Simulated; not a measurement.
Computed results, one entry a study.

### AlPt (Pm-3m): phonons and vibrational spectra

Symmetry: Pm-3m, No. 221, cubic system. The conventional cell has a = 3.060 Å, b = 3.060 Å, c = 3.060 Å, α = 90.00°, β = 90.00°, γ = 90.00°. Al has 8 Pt at 2.65 Å nearest. Pt has 8 Al at 2.65 Å nearest. Farther neighbours are not listed.

```xyz
2
Lattice="3.0602 0.0000 0.0000 0.0000 3.0602 0.0000 0.0000 0.0000 3.0602" Properties=species:S:1:pos:R:3 pbc="T T T"
Al    0.0000    0.0000    0.0000
Pt    1.5301    1.5301    1.5301
```

- method: DFT PBEsol, scalar-relativistic, plane waves, PAW; PAW set soft_1
- program: unnamed code
- settings of one run: cutoff 420 eV, 16×16×16 k-mesh, 4×4×4 q-mesh, Methfessel-Paxton occupations, smearing width 0.2 eV, PAW set soft 1
- cost: 4 runs, 4.4 min in all on 4 threads of Intel Xeon Platinum 8488C (Sapphire Rapids), shared host (the runs of this entry)
- notes: The program’s warnings: vibrations at or below zero. With no gap, or one that is small against the smearing, the frequencies hang on the k mesh and the smearing, most of all near Kohn anomalies. The phonon runs are without spin polarisation, although the cell has an odd electron count. Spin-orbit coupling is left out, which can matter for the heavy elements here. The PAW files were made for PBE and serve the other functionals too. These are harmonic frequencies at zero temperature: anharmonic shifts, linewidths and thermal expansion are left out.
- space group after relaxation (within 0.01 Å): Pm-3m
- volume per atom: 14.3 Å³
- electronic character: no gap on this mesh
- highest optical mode at the zone centre (no LO-TO term): 224 cm⁻¹
- lowest optical zone-centre mode: 224 cm⁻¹
- lowest mode on the q mesh (acoustic modes at Γ apart): -26.4 cm⁻¹
- highest frequency on the path or at a solved wavevector: 352 cm⁻¹
- imaginary modes on the 4×4×4 q mesh: yes

Modes are clearly imaginary (beyond 10i cm⁻¹) at 1 of the 10 irreducible wavevectors, most at q = (0, 0.25, 0.25) (26.4i cm⁻¹), so this structure is not a minimum of the energy. The optical modes at Γ form one degenerate level at 224 cm⁻¹.

[Logs are printed without paths, hosts, clocks, repeated set-up lines and the standing remarks that a program may print on its own settings, such as how far it seeks lower states.]

[Hosts, paths, dates, database ids (printed as entryN), source tags and the programs' standing remarks are cut or masked in the printed files.]
